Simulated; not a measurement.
# Second-order optical response of TlSe (model structure)

How strongly does TlSe (model structure) double the frequency of light? The cell was made here by substitution or stacking, whether or not such a phase is known.

Main program and level: unnamed code; DFT, PBE, plane-wave PAW, default files, scalar-relativistic, independent-particle optical response without local fields.

### Step 1. Starting point

The cell holds 4 atoms: 2 Tl and 2 Se. Cell: a = 4.089 Å, b = 4.089 Å, c = 34.524 Å, α = 90.0°, β = 90.0°, γ = 120.0°. All In replaced by Tl in a single layer of InSe. Vacuum lies along c. The height across the vacuum is the one that the program set for its solve, not the one typed.

### Step 2. Relaxation

The structure was built or cut out here, so it is relaxed before any spectrum is computed.

This step: DFT, PBE, plane-wave PAW, default files, scalar-relativistic, relaxation.

input.yaml

```yaml
crystal:
  lattice:
    - [4.08903844, 0.0, 0.0]
    - [-2.04451922, 3.54121116, 0.0]
    - [0.0, 0.0, 21.30730456]
  atoms:
    - { symbol: Tl, position: [0.0, 0.0, 0.56624279] }
    - { symbol: Tl, position: [0.0, 0.0, 0.43375721] }
    - { symbol: Se, position: [0.33333333, 0.66666667, 0.62582535] }
    - { symbol: Se, position: [0.33333333, 0.66666667, 0.37417465] }
  periodic: [true, true, false]
kpoints:
  mp_grid: { grid: [8, 8, 1] }
scf:
  occupations: { method: fermi_dirac, width: 0.05 }
hamiltonian:
  xc: pbe
  pseudopotentials: { kind: paw }
output:
  forces: true
  stress: true
relax:
  f_tol: 0.02
  max_steps: 50
  cell: {}
```

Run with:

```sh
$ dft run input.yaml --threads 4 --pin off --max-ram 8192MiB --backend cpu --events-out ev --progress --plain --runs-dir out
```

Numbers of over 12 decimals in the logs are rounded to 6 here.

Output:

```text
[...]
cell:  # Å, volume = 536.9274 Å³
    - [4.237717, 0, 0.0]
    - [-2.118858, 3.669970, 0.0]
    - [0.0, 0.0, 34.523996]
  atoms:
    - { symbol: Tl, position: [-1.8503717008154215e-17, 1.8503717008154225e-17, 0.350703] }
    - { symbol: Tl, position: [-1.8503717008154215e-17, 1.8503717008154225e-17, 0.266471] }
    - { symbol: Se, position: [0.333333, 0.666667, 0.387980] }
    - { symbol: Se, position: [0.333333, 0.666667, 0.229194] }
[key lines of the parts left out:]
SCF converged after 8 iterations
Free energy (F): -33827.155732 eV
Fermi energy:    -5.583553 eV
P = ½ c Tr σ = 0.0123 N/m
```

It took 13 s on 4 threads of AMD EPYC 9R14 (Zen 4), shared host; peak memory 0.92 GiB.

With the open boundary the program solves in a cell lengthened to 34.5 Å along the normal; volumes below are of that cell.

Step by step:

| step | energy less that of the first step (eV) | largest force component (eV/Å) | volume (Å³) |
| --- | --- | --- | --- |
| 1 | 0.0000 | 0.6140 | 499.91 |
| 2 | -0.0725 | 0.4431 | 514.93 |
| 3 | -0.1233 | 0.0589 | 524.70 |
| 4 | -0.1291 | 0.0329 | 532.98 |
| 5 | -0.1299 | 0.0063 | 536.93 |
| 6* | -0.1315 | 0.0065 | 536.93 |

Relaxation steps marked * repeat the geometry before them on a plane-wave basis chosen anew for their cell, so energy and pressure can jump there.

The run keeps the 12 symmetry operations that it works with, so distortions that break them were not tested.

| cell as run | before | after | change |
| --- | --- | --- | --- |
| a (Å) | 4.089 | 4.238 | +3.6 % |
| b (Å) | 4.089 | 4.238 | +3.6 % |

The atoms that moved most (Å, along periodic axes as changes of fractional coordinates times the final cell, across vacuum about the mean position):

| atom | dx | dy | dz | length |
| --- | --- | --- | --- | --- |
| Se3 | 0.000 | 0.000 | 0.060 | 0.060 |
| Se4 | 0.000 | 0.000 | -0.060 | 0.060 |
| Tl2 | 0.000 | 0.000 | -0.043 | 0.043 |
| Tl1 | 0.000 | 0.000 | 0.043 | 0.043 |

Final coordinates:

```cif
data_structure
_symmetry_space_group_name_H-M 'P 1'
_symmetry_Int_Tables_number 1
_cell_length_a 4.2377
_cell_length_b 4.2377
_cell_length_c 34.5240
_cell_angle_alpha 90.000
_cell_angle_beta 90.000
_cell_angle_gamma 120.000
_cell_volume 536.93
loop_
_atom_site_label
_atom_site_type_symbol
_atom_site_fract_x
_atom_site_fract_y
_atom_site_fract_z
_atom_site_occupancy
Tl1 Tl 0.00000 0.00000 0.35070 1
Tl2 Tl 0.00000 0.00000 0.26647 1
Se3 Se 0.33333 0.66667 0.38798 1
Se4 Se 0.33333 0.66667 0.22919 1
```

The relaxation ends with a largest force component of 0.0065 eV/Å.

### Step 3. Ground state and bands

The self-consistent density comes first; it also tells whether there is a gap, which decides the occupations and the need for a Drude term.

This step: DFT, PBE, plane-wave PAW, default files, scalar-relativistic, ground state.

input.yaml

```yaml
crystal:
  lattice:
    - [4.2377166815, 0.0, 0.0]
    - [-2.1188583408, 3.6699703002, 0.0]
    - [0.0, 0.0, 20.48]
  atoms:
    - { symbol: Tl, position: [0.0, 0.0, 0.5709971777] }
    - { symbol: Tl, position: [0.0, 0.0, 0.4290028223] }
    - { symbol: Se, position: [0.3333333333, 0.6666666667, 0.6338367221] }
    - { symbol: Se, position: [0.3333333333, 0.6666666667, 0.3661632779] }
kpoints:
  mp_grid: { grid: [7, 7, 1] }
  band_path:
    path:
      - [0.0, 0.0, 0.0]
      - [0.5, 0.0, 0.0]
      - [0.33333333, 0.33333333, 0.0]
      - [0.0, 0.0, 0.0]
    npoints: 20
scf:
  occupations: { method: fermi_dirac, width: 0.05 }
  n_extra_bands: 8
hamiltonian:
  xc: pbe
  pseudopotentials: { kind: paw }
output:
  forces: true
  stress: true
  populations: true
  write_bands: true
  write_density: true
  write_potential: true
  elf: true
  volumetric_format: npy
```

Output:

```text
[...]
Crystal: 4 atoms, lattice volume = 318.511 Å³
Basis set: ecut = 420 eV, 6195 PW (Γ), exchange–correlation on 60×60×288 points (8 copies of the dense FFT grid, shifted against one another)
Bands: 37, of which v1, the nominal top of the filled ones, is band 29 counted from 1 (28 counted from 0)
[...]
k-points: 8 of 49 (time reversal used)
[...]
SCF 1 converged in 7 iterations: F = -33827.154393 eV  dr2 = 1.25e-8
[...]
SCF converged after 7 iterations
Free energy (F): -33827.154393 eV
[...]
Fermi energy:    -0.710213 eV
[...]
```

It took 5.1 s on 4 threads; peak memory 0.89 GiB; 19 s of CPU time.

Read-outs, printed or worked out from the files:

* free energy: -33827.1544 eV
* Fermi energy: -0.7102 eV
* gap by band count: 0.5034 eV
* electrons: 58
* symmetry operations: 12
* gap on the path: 0.5001 eV
* least direct gap on the path: 0.5870 eV

There is a gap, 0.50 eV on the path. The cell is left with forces up to 0.01 eV/Å after its relaxation.

### Step 4. Spectrum

The spectrum is a sum over vertical transitions between filled and empty bands at the fixed density, so many empty bands are needed.

This step: DFT, PBE, plane-wave PAW, default files, scalar-relativistic, independent-particle optical response without local fields.

input.yaml, the sections that differ from step 3:

```yaml
kpoints:
  mp_grid: { grid: [7, 7, 1] }
scf:
  occupations: { method: fixed }
output:
  optics:
    e_range: [0, 15]
    de: 0.05
    sigma: 0.1
    nscf_kmesh: { grid: [15, 15, 1] }
    bands: { spectra_wanted_up_to: 15 }
# crystal, hamiltonian: as in step 3
```

Output:

```text
[...]
Crystal: 4 atoms, lattice volume = 318.511 Å³
Basis set: ecut = 420 eV, 6195 PW (Γ)
Bands: 35, of which v1, the nominal top of the filled ones, is band 29 counted from 1 (28 counted from 0)
Symmetry: 12 space group operations
[...]
k-points: 8 of 49 (time reversal used)
[...]
SCF iter   1: F=—  HF=-33827.157944 eV  |F-HF|=—  |Δ(HF+E_count)|=         —  Δρ=2.25e-3  dr2=1.81e-2  ethr=1.77e-3  ⟨swp⟩=5.1  Hψ=1034  notcnv=0  defer=32
[...]
SCF iter  10: F=-33827.154347 eV  HF=-33827.154347 eV  |F-HF|=1.46e-11  |Δ(HF+E_count)|=  2.91e-11  Δρ=3.31e-8  dr2=3.71e-12  ethr=1.00e-12  ⟨swp⟩=11.8  Hψ=1218  notcnv=0
SCF 1 converged in 10 iterations: F = -33827.154347 eV  dr2 = 3.71e-12
[...]
NSCF: frozen V_eff on 27 k-points
[...]
output.optics: what the bands over the 96 summed would add to eps1, eps2 and the energy-loss function is held between a lower and an upper bound (8 Lanczos steps). eps1, eps2 and their loss function (loss_summed_bands) are given on every row as the summed bands alone make them. Along an axis, on a row where the two bounds hold the loss function to about 1 % of the greater of itself and 0.5 % of |1/eps|, its cell (loss_completed) is given, with the completed eps1 and eps2 that it is formed of (a cell that is left empty reads nan in the table and null in the record). The two bounds hold it so along every axis on all 301 rows up to 15.000 eV. [rest of the remark cut]
SCF converged after 10 iterations
Free energy (F): -33827.154347 eV
[...]
Internal energy: -33827.154347 eV  (E = F + TS)
E sigma→0 (E₀):  -33827.154347 eV
Fermi energy:    -1.010736 eV
[...]
--- Band table (eV; the first three rows and the last of 8) ---
  k-point 0: bands = [... 25 lower, -1.5745, -1.4866, -1.4866, -1.0943, -0.5074, 1.1488, 3.7861, 3.7861, ... 2 higher]
  k-point 1: bands = [... 25 lower, -2.1483, -1.7736, -1.6594, -1.0107, 0.1313, 1.8383, 2.9749, 3.9436, ... 2 higher]
  k-point 2: bands = [... 25 lower, -2.5514, -2.1710, -2.0084, -1.2599, 0.3703, 1.5908, 3.3776, 3.5842, ... 2 higher]
  k-point 7: bands = [... 25 lower, -3.2721, -2.7473, -2.2327, -1.9680, 0.6096, 2.0349, 3.0551, 4.1757, ... 2 higher]
```

It took 52 s on 4 threads; peak memory 1.7 GiB.

Reading the cycles: dr2 is the Hartree energy of the density residual (eV), the measure of convergence; HF is the Harris–Foulkes estimate of the energy, which meets the free energy F at convergence.

Numbers from this step:

- static polarisability along x: 7.143 Å
- onset (0.5 % absorbance, or the direct gap if higher): 0.9109 eV
- strongest absorbance peak: 3.869 eV
- peak absorbance: 23.86 %
- least direct gap on the mesh: 0.5870 eV
- bands summed: 96
- spectra valid up to: 21.06 eV
- program's estimate of the k-sum error in Im epsilon: 0.11 %
- electrons in the f-sum: 27.41

The absorbance of the free sheet, E ∥ x or y has structure finer than the step of the table below, so its rows give means over 0.5 eV, whole bins alone (the curve runs from 0 to 15 eV). Peaks (eV: height): 2.45: 17.8, 2.85: 17.4, 3.85: 23.7, 5.05: 16.3, 5.70: 19.9, 9.10: 9.92, 13.85: 5.30.

Table of absorbance of the free sheet, E ∥ x or y by photon energy; means over each step:

photon energy (eV), absorbance of the free sheet, E ∥ x or y (%) and a bar:
```
      0.5        0.0 
      1.0        1.6 ###
      1.5        2.8 #####
      2.0        3.6 ######
      2.5       14.0 ########################
      3.0       12.5 ######################
      3.5        7.6 #############
      4.0       17.4 ##############################
      4.5        9.9 #################
      5.0       15.2 ##########################
      5.5       14.6 #########################
      6.0       16.9 #############################
      6.5       13.4 #######################
      7.0        9.4 ################
      7.5        6.0 ##########
      8.0        5.4 #########
      8.5        5.4 #########
      9.0        8.4 ###############
      9.5        8.1 ##############
     10.0        6.4 ###########
     10.5        6.1 ##########
     11.0        5.5 #########
     11.5        5.0 #########
     12.0        4.6 ########
     12.5        2.8 #####
     13.0        2.7 #####
     13.5        4.0 #######
     14.0        4.0 #######
     14.5        3.5 ######
```

### Step 5. Second-order susceptibility

Perturbation theory gives the static χ(2) as a third derivative of the energy, with local fields and without empty bands; it vanishes with a centre of inversion.

This step: DFT, PBE, plane-wave PAW, default files, scalar-relativistic, static second-order response by perturbation theory.

input.yaml, the sections that differ from step 4:

```yaml
crystal:
  lattice:
    - [4.2377166815, 0.0, 0.0]
    - [-2.1188583408, 3.6699703002, 0.0]
    - [0.0, 0.0, 20.48]
  atoms:
    - { symbol: Tl, position: [0.0, 0.0, 0.5709971777] }
    - { symbol: Tl, position: [0.0, 0.0, 0.4290028223] }
    - { symbol: Se, position: [0.3333333333, 0.6666666667, 0.6338367221] }
    - { symbol: Se, position: [0.3333333333, 0.6666666667, 0.3661632779] }
  periodic: [true, true, false]
dielectric:
  raman: true
# kpoints, scf, hamiltonian: as in step 4
# output: removed
```

Output:

```text
[...]
Crystal: 4 atoms, lattice volume = 540.658 Å³
Basis set: ecut = 420 eV, 10503 PW (Γ), exchange–correlation on 60×60×480 points (8 copies of the dense FFT grid, shifted against one another)
Bands: 35, of which v1, the nominal top of the filled ones, is band 29 counted from 1 (28 counted from 0)
[...]
k-points: 16 of 49 (irreducible under 2 space group operations, time reversal used)
[...]
SCF 1 converged in 9 iterations: F = -33827.154314 eV  dr2 = 7.25e-11
[...]
DFPT response loops at Γ: preconditioner auto → none (the input reference at scf.mixing.eps_inf says where Resta's filter doesn't serve); β = 0.50; Broyden in place of MSR1
[...]
Bands: 30, of which v1, the nominal top of the filled ones, is band 29 counted from 1 (28 counted from 0)
k-points: 136
[...]
SCF 1 converged in 7 iterations: F = -33827.128978 eV  dr2 = 1.63e-11
[...]
SCF converged after 9 iterations
Free energy (F): -33827.154314 eV
[...]
Fermi energy:    -5.888852 eV
[...]
ε∞ (high-frequency dielectric tensor):
[...]
α∞ (the layer's polarisability for a field applied outside it; Å, Gaussian; ε∞ is over the cell's 34.764 Å):
[...]
solved inside a basis spanned on kpoints, on 16×16×2 k-points transformed towards the longest dipole: ε∞ is read to err by 1.5e-2, Z* by 2.1e-2 e (field_mesh: kpoints solves on kpoints); Z* is corrected for what the basis lacks
[...]
```

Elapsed: 23 min, on 4 threads; peak memory 4.8 GiB.

This step gave:

- largest chi(2) component at low energy: 336.5 nm pm/V

Static second-order susceptibility; symmetry ties some of these components together, cell value times cell height. Chi2, by row:

| component | χ(2) (nm·pm/V) |
| --- | --- |
| xxy | -336.5 |
| yyy | 336.5 |

### Step 6. Results

| Property | Result |
| --- | --- |
| gap on the path | 0.500 eV |
| least direct gap on the path | 0.587 eV |
| static polarisability along x | 7.14 Å |
| onset (0.5 % absorbance, or the direct gap if higher) | 0.911 eV |
| strongest absorbance peak | 3.87 eV |
| peak absorbance | 23.9 % |
| largest chi(2) component at low energy (second-order susceptibility) | 336 nm pm/V |

**Reading.** The largest component at low energy is 336 nm pm/V. In the base spectrum excitons and phonon-assisted transitions are missing, and so are local fields; PBE gaps are as a rule too small, which pulls the onset down and the polarisability up, while the missing spin-orbit coupling works the other way with such heavy atoms. In the base run ε includes the program's bounded estimate of what the bands above those summed add. Spin-orbit coupling is left out although heavy atoms are present. In the base run the cell is 20.5 Å high, and the in-plane polarisability is (ε − 1) times that height over 4π; a run in another cell uses its own height.

[Logs are printed without paths, hosts, clocks, repeated set-up lines and the standing remarks that a program may print on its own settings, such as how far it seeks lower states.]

[Hosts, paths, dates, database ids (printed as entryN), source tags and the programs' standing remarks are cut or masked in the printed files.]
